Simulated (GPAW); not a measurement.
# SrCl2 (Fm-3m): changed settings of a GW run in GPAW

Aim: change inputs of a GW run on SrCl2 (Fm-3m) and see what moves.

Main program and level: GPAW 26.7.0; LDA and many-body steps on it, plane waves.

## (1) Set-up

Symmetry: Fm-3m, No. 225, cubic system. The conventional cell has a = 6.977 Å, b = 6.977 Å, c = 6.977 Å, α = 90.00°, β = 90.00°, γ = 90.00°. Nearest to Sr lie 8 Cl at 3.02 Å. Nearest to Cl lie 4 Sr at 3.02 Å. Farther neighbours and most contacts between anions are not listed.

Structure file:

```
Sr Cl
1.0
     0.00000    3.48835    3.48835
     3.48835    0.00000    3.48835
     3.48835    3.48835    0.00000
Sr Cl
1 2
Direct
  0.00000 0.00000 0.00000
  0.25000 0.25000 0.25000
  0.75000 0.75000 0.75000
```

The cell and positions come from the Crystallography Open Database and are kept as given unless a step says otherwise.

## (2) Base

This step: GPAW 26.7.0; G0W0 on LDA, plane waves, PAW.

Now the one-shot GW correction: screening in the RPA, then the self-energy of the levels asked for.

run.py reads:

```python
import json
import numpy as np
from gpaw.mpi import world
from gpaw.response.g0w0 import G0W0

gw = G0W0('full.gpw',
    filename='gw',
    kpts=[0, 5],
    bands=(10, 14),
    ecut=65,
    nbands=101,
    integrate_gamma='WS',
    ppa=True)
gw.calculate()
res = {mode: {k: v for k, v in r.items() if k != 'sigma_eskwn'}
       for mode, r in gw.all_results.items()}

if world.rank == 0:
    with open('result.json', 'w') as f:
        json.dump(res, f, default=lambda x: x.tolist())
```

The run is started by

```bash
> mpirun -n 4 gpaw python run.py
```

Numbers of over 12 decimals in the logs are rounded to 6 here.

Log:

```text
Using integrator: PointIntegrator
FrequencyGridDescriptor(from 0.000+0.000j to 0.000+27.211j eV, 2 points)
Nonperiodic BCs:  [False False False]
Using integrator: PointIntegrator
FrequencyGridDescriptor(from 0.000+0.000j to 0.000+27.211j eV, 2 points)
Nonperiodic BCs:  [False False False]
  ___  _ _ _
 |   || | | |
 | | || | | |
 |__ ||_____|
 |___|

BZ k-points: Symmetries present (total): 48

  [... matrices ...]
64 k-points: 4 x 4 x 4 Monkhorst-Pack grid + [1/8,1/8,1/8]
8 k-points in the irreducible part of the Brillouin zone
       k-points in crystal coordinates                weights
   0:     0.00000000    0.00000000    0.00000000          1/64
   1:     0.25000000    0.25000000    0.00000000          6/64
   2:     0.25000000    0.25000000    0.25000000          8/64
   3:     0.50000000    0.25000000   -0.25000000          6/64
   4:     0.50000000    0.25000000    0.25000000         12/64
   5:     0.50000000    0.50000000    0.00000000          3/64
   6:     0.50000000    0.50000000    0.25000000         24/64
   7:     0.50000000    0.50000000    0.50000000          4/64

Distributing spins, k-points and bands (1 x 2 x 4) over 4 processes
Number of blocks: 1

Quasi particle states:
k-points (IBZ indices): [0, 5]
Band range: (10, 14)
  [... matrices ...]
Computational parameters:
Plane wave cut-off: 65 eV
Number of bands: 101
Coulomb cutoff: None
Broadening: 0.1 eV

fxc modes: GW
Kernel: RPA
Using Godby-Needs plasmon-pole approximation:
  Fitting energy: i*E0, E0 = 1.000 Hartree
Summing all q:

Calculating screened Coulomb potential
No Coulomb truncation
FrequencyGridDescriptor(from 0.000+0.000j to 0.000+27.211j eV, 2 points)
Removing empty qpoint cache files...

Calculating chi0 body with:
    Ground state adapter containing:
    Number of spins: 1
    Number of kpoints: 64
    Number of irreducible kpoints: 8
    Number of completely occupied states: 12
    Number of partially occupied states: 12
    Occupied states memory: 2.861023 M / cpu

    Linear response parametrization:
    q_c: [0.0, 0.0, 0.0]
    Number of frequency points: 2
    Planewave cutoff: 65.0
    Number of bands: 101
    Number of planewaves: 113
    Broadening (eta): 1e-06
    comm.size: 4
    kncomm.size: 4
    blockcomm.size: 1

    Memory estimate of potentially large arrays:
        chi0_wGG: 0.389679 M / cpu
Integrating chi0 body.

Symmetries of q_c:
    Direct symmetries (Uq -> q): 48
    Indirect symmetries (TUq -> q): 0
In total 48 allowed symmetries.

  [... matrices ...]
8 groups of equivalent kpoints. 87.5% reduction.

Integral kind: response function
Integrating chi0 head and wings.

Symmetries of q_c:
    Direct symmetries (Uq -> q): 48
    Indirect symmetries (TUq -> q): 0
In total 48 allowed symmetries.

  [... matrices ...]
8 groups of equivalent kpoints. 87.5% reduction.

Integral kind: response function wings

Calculating chi0 body with:
    Ground state adapter containing:
    Number of spins: 1
    Number of kpoints: 64
    Number of irreducible kpoints: 8
    Number of completely occupied states: 12
    Number of partially occupied states: 12
    Occupied states memory: 2.861023 M / cpu

    Linear response parametrization:
[... the further q-points ...]

Results:
f:      Occupation numbers
eps:     KS-eigenvalues [eV]
vxc:     KS vxc [eV]
exx:     Exact exchange [eV]
sigma:   Self-energies [eV]
dsigma:  Self-energy derivatives
Z:       Renormalization factors
qp:      QP-energies [eV]

k-point 0 (0): (0.000, 0.000, 0.000)                GW
band       f     eps     vxc     exx   sigma  dsigma       Z      qp
                                                                   GW
  10   1.000   1.091 -16.951 -21.000   2.585  -0.228   0.814  -0.101
  11   1.000   1.091 -16.951 -21.000   2.585  -0.228   0.814  -0.101
  12   0.000   6.321  -9.853  -5.339  -3.215  -0.160   0.862   7.441
  13   0.000   7.284 -11.111  -5.647  -3.342  -0.167   0.857   9.102

k-point 1 (5): (0.500, 0.500, 0.000)                GW
band       f     eps     vxc     exx   sigma  dsigma       Z      qp
                                                                   GW
  10   1.000   1.031 -16.820 -20.818   2.565  -0.229   0.814  -0.136
  11   1.000   1.437 -17.371 -21.317   2.558  -0.228   0.814   0.308
  12   0.000   6.604  -9.757  -4.887  -3.175  -0.161   0.861   8.065
  13   0.000   8.274 -12.906  -7.106  -3.432  -0.173   0.853  10.294
```

The job ended after 27 s (4 MPI ranks of Arm Neoverse V1, shared host; peak memory 1.1 GiB; 1.8 min of CPU time).

This step gave:

* G0W0 gap on the points computed: 7.133 eV
* least direct G0W0 gap on the computed points: 7.541 eV
* Z at the valence top: 0.8141
* Z at the conduction bottom: 0.8622
* starting gap on the mesh: 4.883 eV
* k of the valence top: 0.5, 0.5, 0
* k of the conduction bottom: 0, 0, 0

The gap on the mesh goes from 4.88 eV to 7.13 eV, a correction of +2.25 eV.

## (3) Treatment of q = 0

run.py, as its differences from that of step 2:

```diff
@@ -11,3 +11,3 @@
     nbands=101,
-    integrate_gamma='WS',
+    integrate_gamma='1BZ',
     ppa=True)
```

The run is started by

```bash
> mpirun -n 4 gpaw python run.py
```

Log:

```text
Using integrator: PointIntegrator
FrequencyGridDescriptor(from 0.000+0.000j to 0.000+27.211j eV, 2 points)
Nonperiodic BCs:  [False False False]
Using integrator: PointIntegrator
FrequencyGridDescriptor(from 0.000+0.000j to 0.000+27.211j eV, 2 points)
Nonperiodic BCs:  [False False False]
  ___  _ _ _
 |   || | | |
 | | || | | |
 |__ ||_____|
 |___|

BZ k-points: Symmetries present (total): 48

  [... matrices ...]
64 k-points: 4 x 4 x 4 Monkhorst-Pack grid + [1/8,1/8,1/8]
8 k-points in the irreducible part of the Brillouin zone
       k-points in crystal coordinates                weights
   0:     0.00000000    0.00000000    0.00000000          1/64
   1:     0.25000000    0.25000000    0.00000000          6/64
   2:     0.25000000    0.25000000    0.25000000          8/64
[...]
6:     0.50000000    0.50000000    0.25000000         24/64
   7:     0.50000000    0.50000000    0.50000000          4/64

Distributing spins, k-points and bands (1 x 2 x 4) over 4 processes
Number of blocks: 1

Quasi particle states:
k-points (IBZ indices): [0, 5]
Band range: (10, 14)
  [... matrices ...]
Computational parameters:
Plane wave cut-off: 65 eV
Number of bands: 101
Coulomb cutoff: None
Broadening: 0.1 eV

fxc modes: GW
Kernel: RPA
Using Godby-Needs plasmon-pole approximation:
  Fitting energy: i*E0, E0 = 1.000 Hartree
Summing all q:

Calculating screened Coulomb potential
No Coulomb truncation
FrequencyGridDescriptor(from 0.000+0.000j to 0.000+27.211j eV, 2 points)
Removing empty qpoint cache files...

Calculating chi0 body with:
    Ground state adapter containing:
    Number of spins: 1
    Number of kpoints: 64
    Number of irreducible kpoints: 8
    Number of completely occupied states: 12
    Number of partially occupied states: 12
[...]
Number of frequency points: 2
    Planewave cutoff: 65.0
    Number of bands: 101
    Number of planewaves: 113
    Broadening (eta): 1e-06
    comm.size: 4
    kncomm.size: 4
    blockcomm.size: 1

    Memory estimate of potentially large arrays:
        chi0_wGG: 0.389679 M / cpu
Integrating chi0 body.

Symmetries of q_c:
    Direct symmetries (Uq -> q): 48
    Indirect symmetries (TUq -> q): 0
In total 48 allowed symmetries.

  [... matrices ...]
8 groups of equivalent kpoints. 87.5% reduction.

Integral kind: response function
Integrating chi0 head and wings.

Symmetries of q_c:
    Direct symmetries (Uq -> q): 48
    Indirect symmetries (TUq -> q): 0
In total 48 allowed symmetries.

  [... matrices ...]
8 groups of equivalent kpoints. 87.5% reduction.

Integral kind: response function wings

Calculating chi0 body with:
    Ground state adapter containing:
    Number of spins: 1
    Number of kpoints: 64
    Number of irreducible kpoints: 8
    Number of completely occupied states: 12
    Number of partially occupied states: 12
    Occupied states memory: 2.861023 M / cpu

    Linear response parametrization:
[... the further q-points ...]

Results:
f:      Occupation numbers
eps:     KS-eigenvalues [eV]
vxc:     KS vxc [eV]
exx:     Exact exchange [eV]
sigma:   Self-energies [eV]
dsigma:  Self-energy derivatives
Z:       Renormalization factors
qp:      QP-energies [eV]

k-point 0 (0): (0.000, 0.000, 0.000)                GW
band       f     eps     vxc     exx   sigma  dsigma       Z      qp
                                                                   GW
  10   1.000   1.091 -16.951 -21.000   2.567  -0.228   0.815  -0.116
  11   1.000   1.091 -16.951 -21.000   2.567  -0.228   0.815  -0.116
  12   0.000   6.321  -9.853  -5.339  -3.203  -0.159   0.863   7.453
[...]
k-point 1 (5): (0.500, 0.500, 0.000)                GW
band       f     eps     vxc     exx   sigma  dsigma       Z      qp
                                                                   GW
[...]
12   0.000   6.604  -9.757  -4.887  -3.157  -0.160   0.862   8.081
  13   0.000   8.274 -12.906  -7.106  -3.416  -0.172   0.853  10.308
```

Elapsed: 3.5 min, on 4 MPI ranks; peak memory 1.2 GiB; 14 min of CPU time.

This step gave:

```
G0W0 gap on the points computed              : 7.161 eV
least direct G0W0 gap on the computed points : 7.568 eV
Z at the valence top                         : 0.8145
Z at the conduction bottom                   : 0.8628
starting gap on the mesh                     : 4.883 eV
k of the valence top                         : 0.5, 0.5, 0
k of the conduction bottom                   : 0, 0, 0
```

Against G0W0 in GPAW (4×4×4 mesh, 101 bands, screening to 65 eV, Godby-Needs plasmon pole), the gap moves by +0.028 eV.

## (4) Fit frequency of the plasmon pole

run.py, as its differences from that of step 3:

```diff
@@ -11,4 +11,5 @@
     nbands=101,
-    integrate_gamma='1BZ',
-    ppa=True)
+    integrate_gamma='WS',
+    ppa=True,
+    E0=5.0)
 gw.calculate()
```

The run is started by

```bash
> mpirun -n 4 gpaw python run.py
```

Log:

```text
Using integrator: PointIntegrator
FrequencyGridDescriptor(from 0.000+0.000j to 0.000+5.000j eV, 2 points)
Nonperiodic BCs:  [False False False]
Using integrator: PointIntegrator
FrequencyGridDescriptor(from 0.000+0.000j to 0.000+5.000j eV, 2 points)
Nonperiodic BCs:  [False False False]
  ___  _ _ _
 |   || | | |
 | | || | | |
 |__ ||_____|
 |___|

BZ k-points: Symmetries present (total): 48

  [... matrices ...]
64 k-points: 4 x 4 x 4 Monkhorst-Pack grid + [1/8,1/8,1/8]
8 k-points in the irreducible part of the Brillouin zone
[...]
GW
  10   1.000   1.091 -16.951 -21.000   2.666  -0.270   0.787   0.003
  11   1.000   1.091 -16.951 -21.000   2.666  -0.270   0.787   0.003
  12   0.000   6.321  -9.853  -5.339  -3.077  -0.190   0.841   7.529
[...]
k-point 1 (5): (0.500, 0.500, 0.000)                GW
band       f     eps     vxc     exx   sigma  dsigma       Z      qp
                                                                   GW
[...]
12   0.000   6.604  -9.757  -4.887  -3.053  -0.192   0.839   8.129
  13   0.000   8.274 -12.906  -7.106  -3.347  -0.204   0.831  10.312
```

Run time: 28 s. Hardware: 4 MPI ranks; peak memory 1.1 GiB.

This step gave:

```
G0W0 gap on the points computed              : 7.130 eV
least direct G0W0 gap on the computed points : 7.527 eV
starting gap on the mesh                     : 4.883 eV
k of the valence top                         : 0.5, 0.5, 0
k of the conduction bottom                   : 0, 0, 0
```

Against G0W0 in GPAW (4×4×4 mesh, 101 bands, screening to 65 eV, Godby-Needs plasmon pole), the gap moves by −0.003 eV.

## (5) Low response cutoff

run.py, as its differences from that of step 4:

```diff
@@ -9,7 +9,6 @@
     bands=(10, 14),
-    ecut=65,
+    ecut=10,
     nbands=101,
     integrate_gamma='WS',
-    ppa=True,
-    E0=5.0)
+    ppa=True)
 gw.calculate()
```

The run is started by

```bash
> mpirun -n 4 gpaw python run.py
```

Log:

```text
Using integrator: PointIntegrator
FrequencyGridDescriptor(from 0.000+0.000j to 0.000+27.211j eV, 2 points)
Nonperiodic BCs:  [False False False]
Using integrator: PointIntegrator
FrequencyGridDescriptor(from 0.000+0.000j to 0.000+27.211j eV, 2 points)
Nonperiodic BCs:  [False False False]
  ___  _ _ _
 |   || | | |
 | | || | | |
 |__ ||_____|
 |___|

BZ k-points: Symmetries present (total): 48

  [... matrices ...]
64 k-points: 4 x 4 x 4 Monkhorst-Pack grid + [1/8,1/8,1/8]
8 k-points in the irreducible part of the Brillouin zone
       k-points in crystal coordinates                weights
   0:     0.00000000    0.00000000    0.00000000          1/64
   1:     0.25000000    0.25000000    0.00000000          6/64
   2:     0.25000000    0.25000000    0.25000000          8/64
[...]
6:     0.50000000    0.50000000    0.25000000         24/64
   7:     0.50000000    0.50000000    0.50000000          4/64

Distributing spins, k-points and bands (1 x 2 x 4) over 4 processes
Number of blocks: 1

Quasi particle states:
k-points (IBZ indices): [0, 5]
Band range: (10, 14)
  [... matrices ...]
Computational parameters:
Plane wave cut-off: 10 eV
Number of bands: 101
Coulomb cutoff: None
Broadening: 0.1 eV

fxc modes: GW
Kernel: RPA
Using Godby-Needs plasmon-pole approximation:
  Fitting energy: i*E0, E0 = 1.000 Hartree
Summing all q:

Calculating screened Coulomb potential
No Coulomb truncation
FrequencyGridDescriptor(from 0.000+0.000j to 0.000+27.211j eV, 2 points)
Removing empty qpoint cache files...

Calculating chi0 body with:
    Ground state adapter containing:
    Number of spins: 1
    Number of kpoints: 64
    Number of irreducible kpoints: 8
    Number of completely occupied states: 12
    Number of partially occupied states: 12
[...]
Number of frequency points: 2
    Planewave cutoff: 10.0
    Number of bands: 101
    Number of planewaves: 9
    Broadening (eta): 1e-06
    comm.size: 4
    kncomm.size: 4
    blockcomm.size: 1

    Memory estimate of potentially large arrays:
        chi0_wGG: 0.00247192 M / cpu
Integrating chi0 body.

Symmetries of q_c:
    Direct symmetries (Uq -> q): 48
    Indirect symmetries (TUq -> q): 0
In total 48 allowed symmetries.

  [... matrices ...]
8 groups of equivalent kpoints. 87.5% reduction.

Integral kind: response function
Integrating chi0 head and wings.

Symmetries of q_c:
    Direct symmetries (Uq -> q): 48
    Indirect symmetries (TUq -> q): 0
In total 48 allowed symmetries.

  [... matrices ...]
8 groups of equivalent kpoints. 87.5% reduction.

Integral kind: response function wings

Calculating chi0 body with:
    Ground state adapter containing:
    Number of spins: 1
    Number of kpoints: 64
    Number of irreducible kpoints: 8
    Number of completely occupied states: 12
    Number of partially occupied states: 12
    Occupied states memory: 2.861023 M / cpu

    Linear response parametrization:
[... the further q-points ...]

Results:
f:      Occupation numbers
eps:     KS-eigenvalues [eV]
vxc:     KS vxc [eV]
exx:     Exact exchange [eV]
sigma:   Self-energies [eV]
dsigma:  Self-energy derivatives
Z:       Renormalization factors
qp:      QP-energies [eV]

k-point 0 (0): (0.000, 0.000, 0.000)                GW
band       f     eps     vxc     exx   sigma  dsigma       Z      qp
                                                                   GW
  10   1.000   1.091 -16.951 -21.000   2.625  -0.162   0.861  -0.134
  11   1.000   1.091 -16.951 -21.000   2.625  -0.162   0.861  -0.134
  12   0.000   6.321  -9.853  -5.339  -3.059  -0.153   0.868   7.583
[...]
k-point 1 (5): (0.500, 0.500, 0.000)                GW
band       f     eps     vxc     exx   sigma  dsigma       Z      qp
                                                                   GW
[...]
12   0.000   6.604  -9.757  -4.887  -3.114  -0.156   0.865   8.125
  13   0.000   8.274 -12.906  -7.106  -3.109  -0.156   0.865  10.602
```

The job ended after 24 s (4 MPI ranks; peak memory 1.1 GiB).

Numbers from this step:

```
G0W0 gap on the points computed              : 7.328 eV
least direct G0W0 gap on the computed points : 7.717 eV
Z at the valence top                         : 0.8627
Z at the conduction bottom                   : 0.8676
starting gap on the mesh                     : 4.883 eV
k of the valence top                         : 0.5, 0.5, 0
k of the conduction bottom                   : 0, 0, 0
```

## (6) Unknown kernel

This step: G0W0 with a vertex from the B3LYP kernel on LDA, plane waves, PAW.

run.py, as its differences from that of step 5:

```diff
@@ -9,6 +9,7 @@
     bands=(10, 14),
-    ecut=10,
+    ecut=65,
     nbands=101,
     integrate_gamma='WS',
-    ppa=True)
+    ppa=True,
+    xc='B3LYP')
 gw.calculate()
```

The run is started by

```bash
> mpirun -n 4 gpaw python run.py
```

Log:

```text
Using integrator: PointIntegrator
FrequencyGridDescriptor(from 0.000+0.000j to 0.000+27.211j eV, 2 points)
Nonperiodic BCs:  [False False False]
Using integrator: PointIntegrator
FrequencyGridDescriptor(from 0.000+0.000j to 0.000+27.211j eV, 2 points)
Nonperiodic BCs:  [False False False]

--- the script ended with ---
AttributeError: 'XCFlags' object has no attribute 'xc'
```

Wall time 13 s (4 MPI ranks); peak memory 0.55 GiB.

The run stopped with an error after 13 s.

The program's words: AttributeError: 'XCFlags' object has no attribute 'xc'

The fault put into this input: unknown kernel.

## (7) Correction for sheets without truncation

This step: G0W0 on LDA, plane waves, PAW.

run.py, as its differences from that of step 6:

```diff
@@ -11,5 +11,5 @@
     nbands=101,
-    integrate_gamma='WS',
+    integrate_gamma='sphere',
     ppa=True,
-    xc='B3LYP')
+    q0_correction=True)
 gw.calculate()
```

The run is started by

```bash
> mpirun -n 4 gpaw python run.py
```

Log:

```text
Using integrator: PointIntegrator
FrequencyGridDescriptor(from 0.000+0.000j to 0.000+27.211j eV, 2 points)
Nonperiodic BCs:  [False False False]
Using integrator: PointIntegrator
FrequencyGridDescriptor(from 0.000+0.000j to 0.000+27.211j eV, 2 points)
Nonperiodic BCs:  [False False False]

--- the script ended with ---
AssertionError
```

Wall time 13 s (4 MPI ranks); peak memory 0.55 GiB.

The run stopped with an error after 13 s.

The fault put into this input: correction for sheets without truncation.

## (8) Side by side

Times are wall times on 4 MPI ranks of Arm Neoverse V1, shared host, good to a factor of about two.

```tsv
run	mesh	bands	screening cutoff (eV)	DFT gap (eV)	gap on the mesh (eV)	direct (eV)	time
base	4×4×4	101	65	4.883	7.133	7.541	27 s
treatment of q = 0	4×4×4	101	65	4.883	7.161	7.568	3.5 min
fit frequency of the plasmon pole	4×4×4	101	65	4.883	7.130	7.527	28 s
low response cutoff	4×4×4	101	10	4.883	7.328	7.717	24 s
```

## (9) Results

- base: 7.133 eV
- treatment of q = 0: 7.161 eV
- fit frequency of the plasmon pole: 7.130 eV
- low response cutoff: 7.328 eV
- known limits: not at the basis limit; no spin-orbit coupling

**Reading.** Treatment of q = 0: +0.028 eV against base (keys changed: integrate_gamma). Fit frequency of the plasmon pole: −0.003 eV against base (keys changed: E0). Low response cutoff: +0.195 eV against base (keys changed: ecut_chi). Bands and cutoff are finite, so the gap is not at the basis limit. The miss can reach some tenths of an eV and take either sign; the mesh is an error of its own. These stock PAW sets were not made for GW. In the G0W0 runs levels were corrected at 2 k points alone, so a gap called «on the mesh» is the least over those, and an edge elsewhere would be missed. The many-body steps are scalar-relativistic: spin-orbit coupling is not in them.

[Paths, hosts, dates, memory and timing lines, banners, echoed tables and standing remarks are left out of the program output.]

[Logs are printed without paths, hosts, clocks, repeated set-up lines and the standing remarks that a program may print on its own settings, such as how far it seeks lower states.]

[Runs of the session that timed out or met a known fault of the program may be left out.]

[Hosts, paths, dates, database ids (printed as entryN), source tags and the programs' standing remarks are cut or masked in the printed files.]
